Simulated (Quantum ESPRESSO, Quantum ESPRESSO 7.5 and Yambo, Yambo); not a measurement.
## Excitons of MoSe2 (P6_3/mmc): kernels and approximations

Wanted: excitons and ε₂ of MoSe2 (P6_3/mmc), with cost.

Calculated with Quantum ESPRESSO 7.5 and Yambo 5.3.0; PBE and many-body steps on it, plane waves.

The database entry behind the starting cell has ideal inner coordinates that were not refined, so it need not match the best structure at ambient conditions.

**1. Starting point**

The structure is hexagonal, space group P6_3/mmc (No. 194). Conventional cell: a = 3.288 Å, b = 3.288 Å, c = 12.900 Å, α = 90.00°, β = 90.00°, γ = 120.00°. Nearest to Mo lie 6 Se at 2.53 Å. Se has 3 Mo at 2.53 Å nearest. Farther neighbours and most contacts between anions are not listed.

Geometry: measured (diffraction); atoms relaxed with PBE. The runs that relaxed it are not among those shown.

**2. Empty states on the mesh, 6×6×1 mesh, 189 bands**

This step: Quantum ESPRESSO 7.5; DFT, PBE, plane waves, norm-conserving pseudopotentials.

The sums over transitions need many empty states on a uniform mesh; this step solves for them.

File pw.in:

```
&control
  calculation = 'nscf'
  prefix = 'x'
  outdir = 'o'
  pseudo_dir = 'pseudo'
/
&system
  ibrav = 0
  nat = 6
  ntyp = 2
  ecutwfc = 104.0
  nbnd = 189
  force_symmorphic = .true.
/
&electrons
  conv_thr = 1e-9
  electron_maxstep = 80
  diago_full_acc = .true.
  diago_thr_init = 5e-6
/
ATOMIC_SPECIES
  Mo 95.95 Mo.upf
  Se 78.971 Se.upf
CELL_PARAMETERS angstrom
  3.2880000000 0.0000000000 0.0000000000
  -1.6440000000 2.8474915276 0.0000000000
  0.0000000000 0.0000000000 12.9000000000
ATOMIC_POSITIONS crystal
  Mo 0.3333333333 0.6666666667 0.2500000000
  Mo 0.6666666667 0.3333333333 0.7500000000
  Se 0.3333333333 0.6666666667 0.6202353616
  Se 0.6666666667 0.3333333333 0.1202353616
  Se 0.3333333333 0.6666666667 0.8797646383
  Se 0.6666666667 0.3333333333 0.3797646384
K_POINTS automatic
  6 6 1 0 0 0
```

Run with:

```sh
$ OMP_NUM_THREADS=1 mpirun -n 8 pw.x -nk 4 -in pw.in > pw.out
```

Log:

```text
Program PWSCF v.7.5 starts

     This program is part of the open-source Quantum ESPRESSO suite
     for quantum simulation of materials; please cite
         "P. Giannozzi et al., J. Phys.:Condens. Matter 21 395502 (2009);
         "P. Giannozzi et al., J. Phys.:Condens. Matter 29 465901 (2017);
         "P. Giannozzi et al., J. Chem. Phys. 152 154105 (2020);
     in publications or presentations arising from this work. More details at

     Atomic positions and unit cell read from directory:
     o/x.save/

     Message from routine setup:
[...]
20.8060  20.8501  21.0558  22.2190  22.9996  23.3342  24.4625  24.6957
     [... 12 further rows ...]
    60.3750  60.4849  60.7020  61.8367  62.1741  62.3113  62.7932  62.8302
    63.7555  63.9892  64.1628  64.6336  64.6824

          k = 0.0000-0.5774 0.0000 ( 14632 PWs)   bands (ev):

     [... further k-points ...]

     highest occupied, lowest unoccupied level (ev):    13.5667   14.4100

     XML data file, pseudopotentials, collected wavefunctions

=------------------------------------------------------------------------------=
   JOB DONE.
=------------------------------------------------------------------------------=
```

Run time: 36 s. Hardware: 8 MPI ranks of Arm Neoverse V1, shared host; peak memory 1.4 GiB; 4.8 min of CPU time.

Numbers from this step:

```yaml
gap: 0.8434 eV
k_of_the_valence_top: 0, 0, 0
k_of_the_conduction_bottom: 0.1667, 0.1667, 0
least_direct_gap: 1.442 eV
k_points_computed: 7
lowest_point_of_the_top_converged_band_above_the_valence_top: 50.1402 eV
```

On this mesh the gap is 0.843 eV.

The density comes from a self-consistent run that is not shown.

**3. Conversion and set-up**

This step: Yambo 5.3.0; conversion and set-up on PBE, plane waves, norm-conserving pseudopotentials.

The states are converted to the many-body program's format and the q mesh is built.

Run with:

```sh
$ (cd o/x.save; p2y > p2y.log; mv SAVE ../..); yambo > setup.log
```

Log:

```text
 Yambo, version 5.3.0

 [02] CORE Variables Setup
 =========================

  [02.01] Unit cells
  ==================

  Cell kind             :  HCP
  Atoms in the cell     :  Mo  Se
  number of Mo atoms    :  2
  number of Se atoms    :   4

  List of atomic masses
  Mass of Mo    :  95.95000
  Mass of Se    :  78.97100

  List of atomic coordinates    : [cc]
  Mo1       : -0.31067E-09   3.5873       6.0944      order 1
  Mo2       :   3.10671   1.79366  18.28310  order 2
  Se1       : -0.31067E-09   3.5873       15.120      order 3
[...]
BZ  Q-points                                      :   36

 K/Q-points units:
 rlu = crystal or reduced units; cc = cartesian coordinates; iku = interal k-units

 Q [1]          [rlu]:  0.000000  0.000000  0.000000
 Q [2]          [rlu]: -0.41951E-17  0.16667       0.0000
 Q [3]          [rlu]: -0.83903E-17  0.33333       0.0000
 Q [4]          [rlu]:  0.12585E-16 -0.50000       0.0000
 Q [5]          [rlu]:  0.166667  0.166667  0.000000
 Q [6]          [rlu]:  0.166667  0.333333  0.000000
 Q [7]          [rlu]:  0.333333  0.333333  0.000000

  [03.01] X indexes
  =================

   [03.01.01] Sigma indexes
   ========================

 [06] Game Over & Game summary
```

**4. Screening and self-energy, 6×6×1 mesh, 189 bands, screening to 115.6 eV**

G0W0 replaces the xc potential by the self-energy, built once from these orbitals. Only a window of levels is corrected, while the sums run over the empty bands that the input names.

This step: G0W0 on PBE, plane waves, norm-conserving pseudopotentials.

File gw1.in:

```
HF_and_locXC
gw0
dyson
ppa
em1d
rim_cut
RandQpts= 1000000
RandGvec= 1 RL
EXXRLvcs= 104 Ry
VXCRLvcs= 416 Ry
Chimod= "HARTREE"
% BndsRnXp
 1 | 189 |
%
NGsBlkXp= 8.5 Ry
% LongDrXp
 1 | 1 | 1 |
%
% GbndRnge
 1 | 189 |
%
DysSolver= "n"
ExtendOut
PPAPntXp= 27.21138 eV
% QPkrange
 1 | 7 | 54 | 70 |
%
```

Run with:

```sh
$ OMP_NUM_THREADS=1 mpirun -n 8 yambo -F gw1.in -J gw1 -C gw1 > gw1.log
```

Log:

```text
 Yambo, version 5.3.0

 [02] CORE Variables Setup
 =========================

  [... cell, symmetries and grids as in the set-up ...]

  [02.05] Energies & Occupations
  ==============================

  [X] === General ===
  [X] Electronic Temperature                        :  0.000000  0.000000 [eV K]
  [X] Bosonic    Temperature                        :  0.000000  0.000000 [eV K]
  [X] Finite Temperature mode                       : no
  [X] El. density                                   :  0.10267E+25 [cm-3]
[...]
Sx RL components                                 :  14605

   QP @ state[ 1 ] K range                          :   1   7
   QP @ state[ 1 ] b range                          :   54   70
   GF energies kind                                 : Perdew, Burke & Ernzerhof(X)+Perdew, Burke & Ernzerhof(C)
   GF WF`s kind                                     : Perdew, Burke & Ernzerhof(X)+Perdew, Burke & Ernzerhof(C)
   Xs energies kind                                 : Perdew, Burke & Ernzerhof(X)+Perdew, Burke & Ernzerhof(C)
   Xs WF`s kind                                     : Perdew, Burke & Ernzerhof(X)+Perdew, Burke & Ernzerhof(C)

 [11] Game Over & Game summary
```

Numbers from this step:

```
G0W0 gap on the mesh                         : 1.062 eV
starting gap on the mesh                     : 0.8434 eV
k of the valence top                         : 0, 0, 0
k of the conduction bottom                   : 0.1667, 0.1667, 0
least direct G0W0 gap on the computed points : 1.882 eV
```

The gap on the mesh goes from 0.84 eV to 1.06 eV, a correction of +0.22 eV.

The gap opens by 0.218 eV; the next steps shift the empty bands rigidly by 0.441 eV, the correction at the start's least direct gap.

**5. Excitons**

Light makes an electron and a hole together. The Bethe-Salpeter equation adds their screened attraction and their exchange, in a window of bands around the gap.

This step: Bethe-Salpeter equation on PBE with a scissors shift, plane waves, norm-conserving pseudopotentials.

File bse3.in:

```
optics
bss
bse
em1s
dipoles
rim_cut
RandQpts= 1000000
RandGvec= 1 RL
Chimod= "HARTREE"
BSKmod= "SEX"
BSEmod= "resonant"
BSSmod= "d"
BSENGexx= 30 Ry
BSENGBlk= 6 Ry
% BSEQptR
 1 | 1 |
%
% BSEBands
 51 | 70 |
%
% BEnRange
 0 | 7 | eV
%
% BDmRange
 0.1 | 0.1 | eV
%
BEnSteps= 141
% BLongDir
 1 | 0 | 0 |
%
% BndsRnXs
 1 | 121 |
%
NGsBlkXs= 6 Ry
% LongDrXs
 1 | 1 | 1 |
%
% KfnQP_E
 0.441 | 1.0 | 1.0 |
%
WRbsWF
```

Run with:

```sh
$ OMP_NUM_THREADS=1 mpirun -n 8 yambo -F bse3.in -J bse3 -C bse3 > bse3.log
```

Log:

```text
 Yambo, version 5.3.0

 [02] CORE Variables Setup
 =========================

  [... cell, symmetries and grids as in the set-up ...]

  [02.05] Energies & Occupations
  ==============================

  [X] === General ===
  [X] Electronic Temperature                        :  0.000000  0.000000 [eV K]
  [X] Bosonic    Temperature                        :  0.000000  0.000000 [eV K]
  [X] Finite Temperature mode                       : no
  [X] El. density                                   :  0.10267E+25 [cm-3]
  [X] Fermi Level                                   :  13.56666 [eV]

  [X] === Gaps and Widths ===
  [X] Conduction Band Min                           :  0.843367 [eV]
  [X] Valence Band Max                              :  0.000000 [eV]
  [X] Filled Bands                                  :   62
  [X] Empty Bands                                   :   63  189
  [X] Direct Gap                                    :  1.441689 [eV]
  [X] Direct Gap localized at k                     :   7
  [X] Indirect Gap                                  :  0.843367 [eV]
  [X] Indirect Gap between kpts                     :   1   5
  [X] Last valence band width                       :  1.264848 [eV]
  [X] 1st conduction band width                     :  1.650039 [eV]

 [03] Transferred momenta grid and indexing
 ==========================================

 [BZ sampling] Q-grid is User defined and/or read from the database

 IBZ Q-points                                      :   7
 BZ  Q-points                                      :   36

 K/Q-points units:
 rlu = crystal or reduced units; cc = cartesian coordinates; iku = interal k-units

 Q [1]          [rlu]:  0.000000  0.000000  0.000000
 Q [2]          [rlu]: -0.41951E-17  0.16667       0.0000
 Q [3]          [rlu]: -0.83903E-17  0.33333       0.0000
 Q [4]          [rlu]:  0.12585E-16 -0.50000       0.0000
 Q [5]          [rlu]:  0.166667  0.166667  0.000000
 Q [6]          [rlu]:  0.166667  0.333333  0.000000
 Q [7]          [rlu]:  0.333333  0.333333  0.000000

  [03.01] X + BSE indexes
  =======================

   [03.01.01] Sigma indexes
   ========================

 [04] Coloumb potential Random Integration (RIM)
 ===============================================

  [04.01] RIM initialization
  ==========================

  * Diagonal components only detected *

  8 x (sBL volume)        :  0.067631 [a.u.]
  sBZ random points       :  1000000
  Points outside the sBZ  :   7993074
  RL volume               :  0.304340 [a.u.]
  Integrated volume       :  0.304604 [a.u.]

  [04.02] RIM integrals
  =====================

  Gamma point sphere radius             :  0.073904 [a.u.]
  Points outside the sphere             :   799512
  [Int_sBZ(q=0) 1/q^2]*(Vol_sBZ)^(-1/3) =:  7.606587
                                 should be <:  7.795600

  Summary of Coulomb integrals for non-metallic bands |Q|[au] RIM/Bare

  Q [1] 0.100000E-4 0.975754 * Q [2] 0.194611 0.982165
  Q [5] 0.337076 0.996521 * Q [3] 0.389222 0.997663
  Q [6] 0.514892 0.999189 * Q [4] 0.583833 1.000158
  Q [7] 0.674152 0.999910

 [WARNING] [Xs] User bands 1-121 break level degeneracy

 [05] External/Internal QP corrections
 =====================================

 [QP_apply] Action to be applied: USER defined scissor

  [05.01]  QP corrections report
  ==============================

  [K+QP] === General ===
  [K+QP] Electronic Temperature                     :  0.000000  0.000000 [eV K]
  [K+QP] Bosonic    Temperature                     :  0.000000  0.000000 [eV K]
  [K+QP] Finite Temperature mode                    : no
  [K+QP] El. density                                :  0.10267E+25 [cm-3]
  [K+QP] Fermi Level                                :  0.000000 [eV]

  [K+QP] === Gaps and Widths ===
  [K+QP] Conduction Band Min                        :  1.284367 [eV]
  [K+QP] Valence Band Max                           :  0.000000 [eV]
  [K+QP] Filled Bands                               :   62
  [K+QP] Empty Bands                                :   63  189
[...]
[coarse-grid] Minimum Bare Gap        [ev]:  0.843367
  [coarse-grid] Minimum Gap Correction  [ev]:  0.441000

  Eqp @ K [1]
  -208.1150 -208.1150 -208.1150 -208.1150 -147.6136 -147.6136 -147.6136 -147.6136
  -147.6136 -147.6136 -147.6136 -147.6136 -147.5655 -147.5655 -147.5655 -147.5655
  -61.17854 -61.17854 -47.80699 -47.80699 -47.80695 -47.80695 -47.80666 -47.80666
  -47.80662 -47.80662 -47.76556 -47.76556 -47.76524 -47.76524 -47.76466 -47.76466
  -47.76434 -47.76434 -47.75021 -47.74990 -47.74820 -47.74789 -35.34272 -35.34267
  -35.14546 -35.14546 -35.14545 -35.14545 -14.81645 -14.50197 -13.90216 -13.43689
[...]
[... 4 further rows ...]
[...]
Eqp @ K [2]
[...]
[... 4 further rows ...]
[...]
Eqp @ K [3]
[...]
[... 4 further rows ...]
[...]
Eqp @ K [4]
[...]
[... 4 further rows ...]
[...]
Eqp @ K [5]
[...]
[... 4 further rows ...]
[...]
Eqp @ K [6]
[...]
[... 4 further rows ...]
[...]
Eqp @ K [7]
[...]
7.12050   7.70700  10.17218  10.17218  10.22856  11.20729  11.20729  11.74628
     [... 4 further rows ...]
   26.93815  26.93815  27.54374  27.58790  27.58790  28.15909  28.15909  29.03136
   29.13783  29.28738  30.23622  30.23622  30.85920  30.85920  31.22507  32.46015

 [06] Dipoles
 ============

  [06.01] Setup: observables and procedures
  =========================================

  [WARNING] [x,Vnl] slows the Dipoles computation. To neglect it rename the ns.kb_pp file

  [WARNING] [r,Vnl^pseudo] included in position and velocity dipoles.

  [WARNING] In case H contains other non local terms, these are neglected

 [07] Static Dielectric Matrix
 =============================

 [SLK-Inversion]  Pools        :  2
 [SLK-Inversion]  BLACS grid   :  2  2

 [WR./bse3//ndb.em1s]------------------------------------------------------------
  Brillouin Zone Q/K grids (IBZ/BZ)                :    7   36    7   36
  RL vectors                                       :  17459 [WF]
  Coulomb cutoff potential                         : none
  Electronic Temperature                           :  0.000000 [K]
  Bosonic    Temperature                           :  0.000000 [K]
  Static diel. fun.  energies                      : Perdew, Burke & Ernzerhof(X)+Perdew, Burke & Ernzerhof(C)
  wavefunctions                                    : Perdew, Burke & Ernzerhof(X)+Perdew, Burke & Ernzerhof(C)
  Global Gauge                                     : length
  X matrix size                                    :  229
  X band range                                     :    1  121
  X e/h energy range                               : -1.000000 -1.000000 [eV]
  X Time ordering                                  : T
  X Hxc Kernel                                     : HARTREE
  X Drude frequency                                :  0.000000  0.000000
  X poles                                          :  100.0000 [o/o]
  RL vectors in the sum                            :  17459
  [r,Vnl] included                                 : yes
  Field direction                                  :  0.577350E-5  0.577350E-5  0.577350E-5
  BZ energy Double Grid                            : no
  BZ energy DbGd points                            : 0
  BZ Q point size factor                           : -1.000000
  X Optical Averaged directions                    : none

 [08] Bethe Salpeter Equation driver
 ===================================

  [08.01] Bethe Salpeter Equation @q1
  ===================================

   [08.01.01] Transition pre-analysis @q1
   ======================================

   [08.01.02] Transition Groups build-up @q1
   =========================================

   [BSK] Transition groups (total):  28
   [BSK] Size (resonant):   3456
   [BSK]         (total):   3456
   [BSK] N. of matrices :  1

   [08.01.03] Loading Dipoles @q1
   ==============================

   [08.01.04] Independent Particles properties @q1
   ===============================================

   ==========================================================

   [BSE] Exchange components :  2323
   [BSE] Correlation components :   229  1119

    [08.01.05.01] Screened interaction header I/O
    =============================================

    [08.01.05.02] Main kernel loop
    ==============================

    [08.01.05.03] Wave-Function Phases
    ==================================

    [BSE] WF phases found       :  72.14286 [o/o]

   [08.01.06] BSE solver(s) @q1
   ============================

   [SLK-Digonalization]  Pools        :  2
   [SLK-Digonalization]  BLACS grid   :  2  2

   [08.01.07] Diago Solver @q1
   ===========================

 [11] Game Over & Game summary
```

This step gave:

| Quantity | Value |
| --- | --- |
| transitions in the window | 3456 |
| direct gap of the transition levels | 1.883 eV |
| lowest state | 1.730 eV |
| first strong exciton (over a fiftieth of the strongest listed) | 1.730 eV |
| binding of the lowest state below the direct gap | 0.1523 eV |
| Coulomb term of one mesh cell | 0.1740 eV |

The binding is 0.88 times the screened Coulomb term of one mesh cell (0.17 eV), so it is not shown settled.

The lowest state lies at 1.730 eV, 0.152 eV under the direct gap.

Lines within 3 meV are set at the lowest of them, and the highest group, which the list may cut short, is left out. Lines of the exciton spectrum (strongest = 100):

```tsv
position (eV)	lines merged	strength, relative
1.730	4	100
1.957	4	31
2.169	1	0.0
2.175	1	0.0
2.189	1	0.0
2.198	2	63
2.207	2	0.0
2.212	1	0.0
2.229	1	0.0
2.240	4	4.4
```

The ε₂ has structure finer than the step of the table below, so its rows give means over 0.2 eV, whole bins alone (the curve runs from 0 to 7 eV). Peaks (eV: height): BSE 2.25: 19.3, 3.00: 41.0, 4.10: 22.3, 5.00: 15.2; no electron-hole interaction 2.40: 19.0, 3.20: 33.6, 3.45: 32.7, 4.35: 23.9, 5.30: 18.4.

Field along x; broadening 0.1 eV; transition window only. Limits: finite bands, cutoff and mesh; no spin-orbit coupling; coarse k mesh; exciton not shown settled in the k mesh. Table of ε₂ by photon energy; means over each step:

```tsv
photon energy (eV)	BSE	no electron-hole interaction
0.2	0.276	0.230
0.4	0.329	0.269
0.6	0.402	0.322
0.8	0.509	0.395
1.0	0.681	0.504
1.2	1.01	0.684
1.4	1.85	1.04
1.6	6.13	2.06
1.8	10.2	7.12
2.0	8.44	9.74
2.2	15.9	9.91
2.4	13.8	16.3
2.6	11.2	10.3
2.8	19.9	10.3
3.0	38.1	18.9
3.2	34.2	31.0
3.4	27.4	29.7
3.6	13.3	22.6
3.8	13.6	12.0
4.0	18.4	12.8
4.2	19.8	17.6
4.4	9.61	21.1
4.6	9.38	11.2
4.8	11.6	11.7
5.0	14.3	13.2
5.2	13.1	16.2
5.4	10.4	16.2
5.6	7.59	13.0
5.8	5.63	9.12
6.0	5.50	7.44
6.2	4.38	6.74
6.4	3.97	4.57
6.6	4.28	5.07
6.8	2.98	4.16
```

[end of part 1 of 3]

[Paths, hosts, dates, memory and timing lines, banners, echoed tables and standing remarks are left out of the program output.]

[Logs are printed without paths, hosts, clocks, repeated set-up lines and the standing remarks that a program may print on its own settings, such as how far it seeks lower states.]

[Runs of the session that timed out or met a known fault of the program may be left out.]

[Hosts, paths, dates, database ids (printed as entryN), source tags and the programs' standing remarks are cut or masked in the printed files.]
